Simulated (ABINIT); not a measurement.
# A GW chain in ABINIT: ZrSe2 (P-3m1)

How does a plane-wave GW calculation on ZrSe2 (P-3m1) run from the first input to the gap?

Program: ABINIT 10.8.3. Level of theory: PBE and many-body steps on it, plane waves. Results are calculated unless marked as measured.

**The experiments to reproduce.**

- Gap 1.2 eV: fundamental indirect gap, quoted from earlier experiment; bulk crystal (quoted in “Stress-Tuned Optical Transitions in Layered 1T-MX2 (M= Hf, Zr, Sn; X= S, Se) Crystals”, 2022, arxiv:2210.12074).

## (1) Starting point

Symmetry: P-3m1, No. 164, trigonal system. The conventional cell has a = 3.766 Å, b = 3.766 Å, c = 6.150 Å, α = 90.00°, β = 90.00°, γ = 120.00°. Nearest to Zr lie 6 Se at 2.69 Å. Se has 3 Zr at 2.69 Å nearest. Farther neighbours and most contacts between anions are not listed.

 The runs that relaxed it are not among those shown.

## (2) Ground state

This step: ABINIT 10.8.3; DFT, PBE, plane waves, norm-conserving pseudopotentials.

The ground-state density comes first.

run.abi

```
acell 3*1.0 Angstrom
rprim 
  3.765999999623 0.000000000087 0.000000000000
  -1.882999999887 3.261451670282 0.000000000000
  0.000000000000 0.000000000000 6.150000000000
ntypat 2
znucl 40 34
natom 3
typat 1 2 2
xred 
  -0.000000000000 -0.000000000000 0.000000000000
  0.666666666667 0.333333333333 0.741954167904
  0.333333333333 0.666666666667 0.258045832096
pp_dirpath "pseudos"
pseudos "Zr.upf, Se.upf"
ecut 48
ngkpt 6 6 4
nshiftk 1
shiftk 0 0 0
kptopt 1
chksymbreak 0
nband 35
occopt 1
tolvrs 1e-10
nstep 60
prtwf 0
optforces 0
optstress 0
indata_prefix "in"
outdata_prefix "out"
tmpdata_prefix "tmp"
```

On the command line:

```
OMP_NUM_THREADS=1 mpirun -n 8 abinit run.abi > log
```

Numbers of over 12 decimals in the logs are rounded to 6 here.

What it wrote:

```text
.Version 10.8.3 of ABINIT. v10.8.2 released Aug 2026.

 Symmetries : space group P-3 m 1 (#164); Bravais hP (primitive hexag.)
================================================================================
 Values of the parameters that define the memory need of the present run
     intxc =       0    ionmov =       0      iscf =       7    lmnmax =       6
     lnmax =       6     mgfft =      75  mpssoang =       3    mqgrid =    3625
     natom =       3  nloc_mem =       1    nspden =       1   nspinor =       1
    nsppol =       1      nsym =      12    n1xccc =    2501    ntypat =       2
    occopt =       1   xclevel =       2
-    mband =          35        mffmem =           1         mkmem =           3
       mpw =        8118          nfft =      172800          nkpt =          24
================================================================================
  Rough estimation (10% accuracy) of disk space for files :
================================================================================

--------------------------------------------------------------------------------
------------- Echo of variables that govern the present computation ------------
--------------------------------------------------------------------------------
 -outvars: echo values of preprocessed input variables --------
            acell      1.8897261259E+00  1.8897261259E+00  1.8897261259E+00 Bohr

      chksymbreak           0
             ecut      4.80000000E+01 Hartree
-          fftalg         312

              ixc     -101130
              kpt      0.00000000E+00  0.00000000E+00  0.00000000E+00
                       1.66666667E-01  0.00000000E+00  0.00000000E+00
                       3.33333333E-01  0.00000000E+00  0.00000000E+00
                       5.00000000E-01  0.00000000E+00  0.00000000E+00
                       1.66666667E-01  1.66666667E-01  0.00000000E+00
                       3.33333333E-01  1.66666667E-01  0.00000000E+00
                       3.33333333E-01  3.33333333E-01  0.00000000E+00
                       0.00000000E+00  0.00000000E+00  2.50000000E-01
                       1.66666667E-01  0.00000000E+00  2.50000000E-01
   [... 13 further rows ...]
                       3.33333333E-01  1.66666667E-01  5.00000000E-01
                       3.33333333E-01  3.33333333E-01  5.00000000E-01
         kptrlatt        6    0    0      0    6    0      0    0    4
          kptrlen      4.27002515E+01
P           mkmem           3
            natom           3
            nband          35
            ngfft          48      48      75
             nkpt          24
            nstep          60
             nsym          12
           ntypat           2
              occ      2.000000  2.000000  2.000000  2.000000  2.000000  2.000000
                       2.000000  2.000000  2.000000  2.000000  2.000000  2.000000
                       2.000000  2.000000  2.000000  2.000000  2.000000  2.000000
                       2.000000  2.000000  2.000000  2.000000  2.000000  2.000000
                       2.000000  2.000000  2.000000  2.000000  2.000000  2.000000
                       0.000000  0.000000  0.000000  0.000000  0.000000
        optforces           0
        optstress           0
            prtwf           0
            rprim      3.7659999996E+00  8.7000000000E-11  0.0000000000E+00
[...]
spgroup         164

           tolvrs      1.00000000E-10

             xred      0.0000000000E+00  0.0000000000E+00  0.0000000000E+00
[...]
znucl       40.00000   34.00000

================================================================================

 chkinp: Checking input parameters for consistency.

================================================================================
== DATASET  1 ==================================================================
-   mpi_nproc: 8, omp_nthreads: 1 (-1 if OMP is not activated)

--- !DatasetInfo
iteration_state: {dtset: 1, }
dimensions: {natom: 3, nkpt: 24, mband: 35, nsppol: 1, nspinor: 1, nspden: 1, mpw: 8118, }
cutoff_energies: {ecut:  48.0, pawecutdg:  -1.0, }
electrons: {nelect:   6.00000000E+01, charge:   0.00000000E+00, occopt:   1.00000000E+00, tsmear:   1.00000000E-02, }

 Real(R)+Recip(G) space primitive vectors, cartesian coordinates (Bohr,Bohr^-1):
 R(1)=  7.1167086  0.0000000  0.0000000  G(1)=  0.1405144  0.0811260  0.0000000
 R(2)= -3.5583543  6.1632504  0.0000000  G(2)=  0.0000000  0.1622520  0.0000000
 R(3)=  0.0000000  0.0000000 11.6218157  G(3)=  0.0000000  0.0000000  0.0860451
 Unit cell volume ucvol=  5.0975674E+02 bohr^3
 Angles (23,13,12)=  9.00000000E+01  9.00000000E+01  1.20000000E+02 degrees

 getcut: wavevector=  0.0000  0.0000  0.0000  ngfft=  48  48  75
         ecut(hartree)=     48.000   => boxcut(ratio)=   2.04161

--- Pseudopotential description ------------------------------------------------
- Zr Generated using ONCVPSP code by D. R. Hamann
- 40.00000  12.00000  171031                  znucl, zion, pspdat
12 -101130 2 -1 1622                          pspcod,pspxc,lmax,lloc,mmax
     nproj     2     2     2
  pspatm : epsatm=   18.79874225
         --- l  ekb(1:nproj) -->
[...]
pspatm: atomic psp has been read  and splines computed

- Se Generated using ONCVPSP code by D. R. Hamann
- 34.00000  24.00000  171031                  znucl, zion, pspdat
12 -101130 2 -1 1214                          pspcod,pspxc,lmax,lloc,mmax
     nproj     2     2     2
  pspatm : epsatm=   25.39064422
         --- l  ekb(1:nproj) -->
[...]
pspatm: atomic psp has been read  and splines computed

   4.17480184E+03                                ecore*ucvol(ha*bohr**3)
--------------------------------------------------------------------------------

_setup2: Arith. and geom. avg. npw (full set) are    8099.090    8099.081

================================================================================

--- !BeginCycle
iteration_state: {dtset: 1, }
solver: {iscf: 7, nstep: 60, nline: 4, wfoptalg: 0, }
tolerances: {tolvrs: 1.00E-10, }

     iter   Etot(hartree)      deltaE(h)  residm     vres2
 ETOT  1  -723.37748183850    -7.234E+02 2.333E+00 8.077E+02
 ETOT  2  -727.09089004032    -3.713E+00 4.366E-02 2.801E+03
 ETOT  3  -727.25201958718    -1.611E-01 1.137E-01 4.784E+02
 ETOT  4  -727.28847281433    -3.645E-02 3.372E-02 4.158E+01
 ETOT  5  -727.29252990987    -4.057E-03 9.574E-03 5.635E-02
 ETOT  6  -727.29251782383     1.209E-05 4.859E-03 3.257E-01
 ETOT  7  -727.29253632151    -1.850E-05 2.500E-03 5.493E-03
 ETOT  8  -727.29253597379     3.477E-07 6.172E-03 1.291E-02
 ETOT  9  -727.29253678306    -8.093E-07 3.735E-03 2.467E-05
 ETOT 10  -727.29253678382    -7.556E-10 3.240E-03 7.630E-06
 ETOT 11  -727.29253678415    -3.266E-10 1.016E-03 2.772E-08
 ETOT 12  -727.29253678415    -5.571E-12 7.040E-04 1.957E-09
 ETOT 13  -727.29253678410     5.696E-11 1.982E-04 9.339E-11

 At SCF step   13       vres2   =  9.34E-11 < tolvrs=  1.00E-10 =>converged.

--- !ResultsGS
iteration_state: {dtset: 1, }
comment   : Summary of ground state results
lattice_vectors:
- [  7.1167086,   0.0000000,   0.0000000, ]
- [ -3.5583543,   6.1632504,   0.0000000, ]
- [  0.0000000,   0.0000000,  11.6218157, ]
lattice_lengths: [   7.11671,    7.11671,   11.62182, ]
lattice_angles: [ 90.000,  90.000, 120.000, ] # degrees, (23, 13, 12)
lattice_volume:   5.0975674E+02
convergence: {deltae:  5.696E-11, res2:  9.339E-11, residm:  1.982E-04, diffor:  0.000E+00, }
etotal    :  -7.27292537E+02
entropy   :   0.00000000E+00
fermie    :   2.30515940E-01
cartesian_stress_tensor: null
pressure_GPa: null
xred      :
- [  0.0000E+00,   0.0000E+00,   0.0000E+00, Zr]
- [  6.6667E-01,   3.3333E-01,   7.4195E-01, Se]
- [  3.3333E-01,   6.6667E-01,   2.5805E-01, Se]
cartesian_forces: null
force_length_stats: {min: null, max: null, mean: null, }

 Integrated electronic density in atomic spheres:
 ------------------------------------------------
 Atom  Sphere_radius  Integrated_density
[...]
3        2.00000         21.27608095
================================================================================

 ----iterations are completed or convergence reached----

 Mean square residual over all n,k,spin=   25.955E-08; max=  19.818E-05
 reduced coordinates (array xred) for    3 atoms
       0.000000000000      0.000000000000      0.000000000000
       0.666666666667      0.333333333333      0.741954167904
       0.333333333333      0.666666666667      0.258045832096
 rms dE/dt=  0.0000E+00; max dE/dt=  0.0000E+00; dE/dt below (all hartree)
    1       0.000000000000      0.000000000000      0.000000000000
    2       0.000000000000      0.000000000000      0.000000000000
    3       0.000000000000      0.000000000000      0.000000000000

 cartesian coordinates (angstrom) at end:
    1      0.000000     0.000000     0.000000
    2      1.883000     1.087151     4.563018
    3     -5.033e-11     2.174301     1.586982
 length scales=  1.889726125908  1.889726125908  1.889726125908 bohr
              =  1.000000000000  1.000000000000  1.000000000000 angstroms
 prteigrs : about to open file out_EIG
 Fermi (or HOMO) energy (hartree) =   0.23052   Average Vxc (hartree)=  -0.37181
 Eigenvalues (hartree) for nkpt=  24  k points:
 kpt#   1, nband= 35, wtk=  0.00694, kpt=  0.0000  0.0000  0.0000 (reduced coord)
  -7.38959   -7.38959   -5.16545   -5.16545   -5.16527   -5.16527   -5.16527   -5.16527
  -1.59002   -1.49698   -1.49698   -1.49697   -1.49697   -1.49678   -1.49678   -1.49660
  -1.49660   -1.49660   -1.49660   -0.78338   -0.77907   -0.77907   -0.25896   -0.21178
   0.05188    0.13280    0.13280    0.22931    0.22931    0.23052    0.26812    0.26812
   0.28133    0.38234    0.38235
 prteigrs : prtvol=0 or 1, do not print more k-points.

--- !EnergyTerms
iteration_state     : {dtset: 1, }
comment             : Components of total free energy in Hartree
kinetic             :  3.06782156410086E+02
hartree             :  2.95994926496116E+02
xc                  : -6.77224922436229E+01
Ewald energy        : -3.18931635664553E+02
psp_core            :  8.18979225851587E+00
local_psp           : -7.83761334995580E+02
non_local_psp       : -1.67843949045057E+02
total_energy        : -7.27292536784095E+02
total_energy_eV     : -1.97906381322514E+04
band_energy         : -1.28616469841559E+02

== END DATASET(S) ==============================================================
================================================================================

 -outvars: echo values of variables after computation  --------
           etotal     -7.2729253678E+02
            nband          35
             nkpt          24
          spgroup         164
 [... the other variables as echoed above ...]

 Calculation completed.
```

Elapsed: 91 s, on 8 MPI ranks of Arm Neoverse N1, shared host; peak memory 0.91 GiB.

This step gave:

```
total energy               : -19790.6381 eV
gap                        : 0.1937 eV
k of the valence top       : 0, 0, 0
k of the conduction bottom : 0.5, 0, 0.5
least direct gap           : 1.023 eV
```

The gap is indirect, with the least direct gap 0.83 eV higher.

(Continued in part 2 of 3.)

[Paths, hosts, dates, memory and timing lines, banners, echoed tables and standing remarks are left out of the program output.]

[Logs are printed without paths, hosts, clocks, repeated set-up lines and the standing remarks that a program may print on its own settings, such as how far it seeks lower states.]

[Runs of the session that timed out or met a known fault of the program may be left out.]

[Hosts, paths, dates, database ids (printed as entryN), source tags and the programs' standing remarks are cut or masked in the printed files.]

[G0W0 gaps are taken among the corrected bands and points alone; a level outside them can change the order at an edge.]

[Where the unnamed code stands beside ABINIT at settings called matched, ABINIT's density can come from a denser mesh and the files from another edition; pairs whose starting gaps differed by over 0.03 eV were left out, so agreement reads better than it is.]
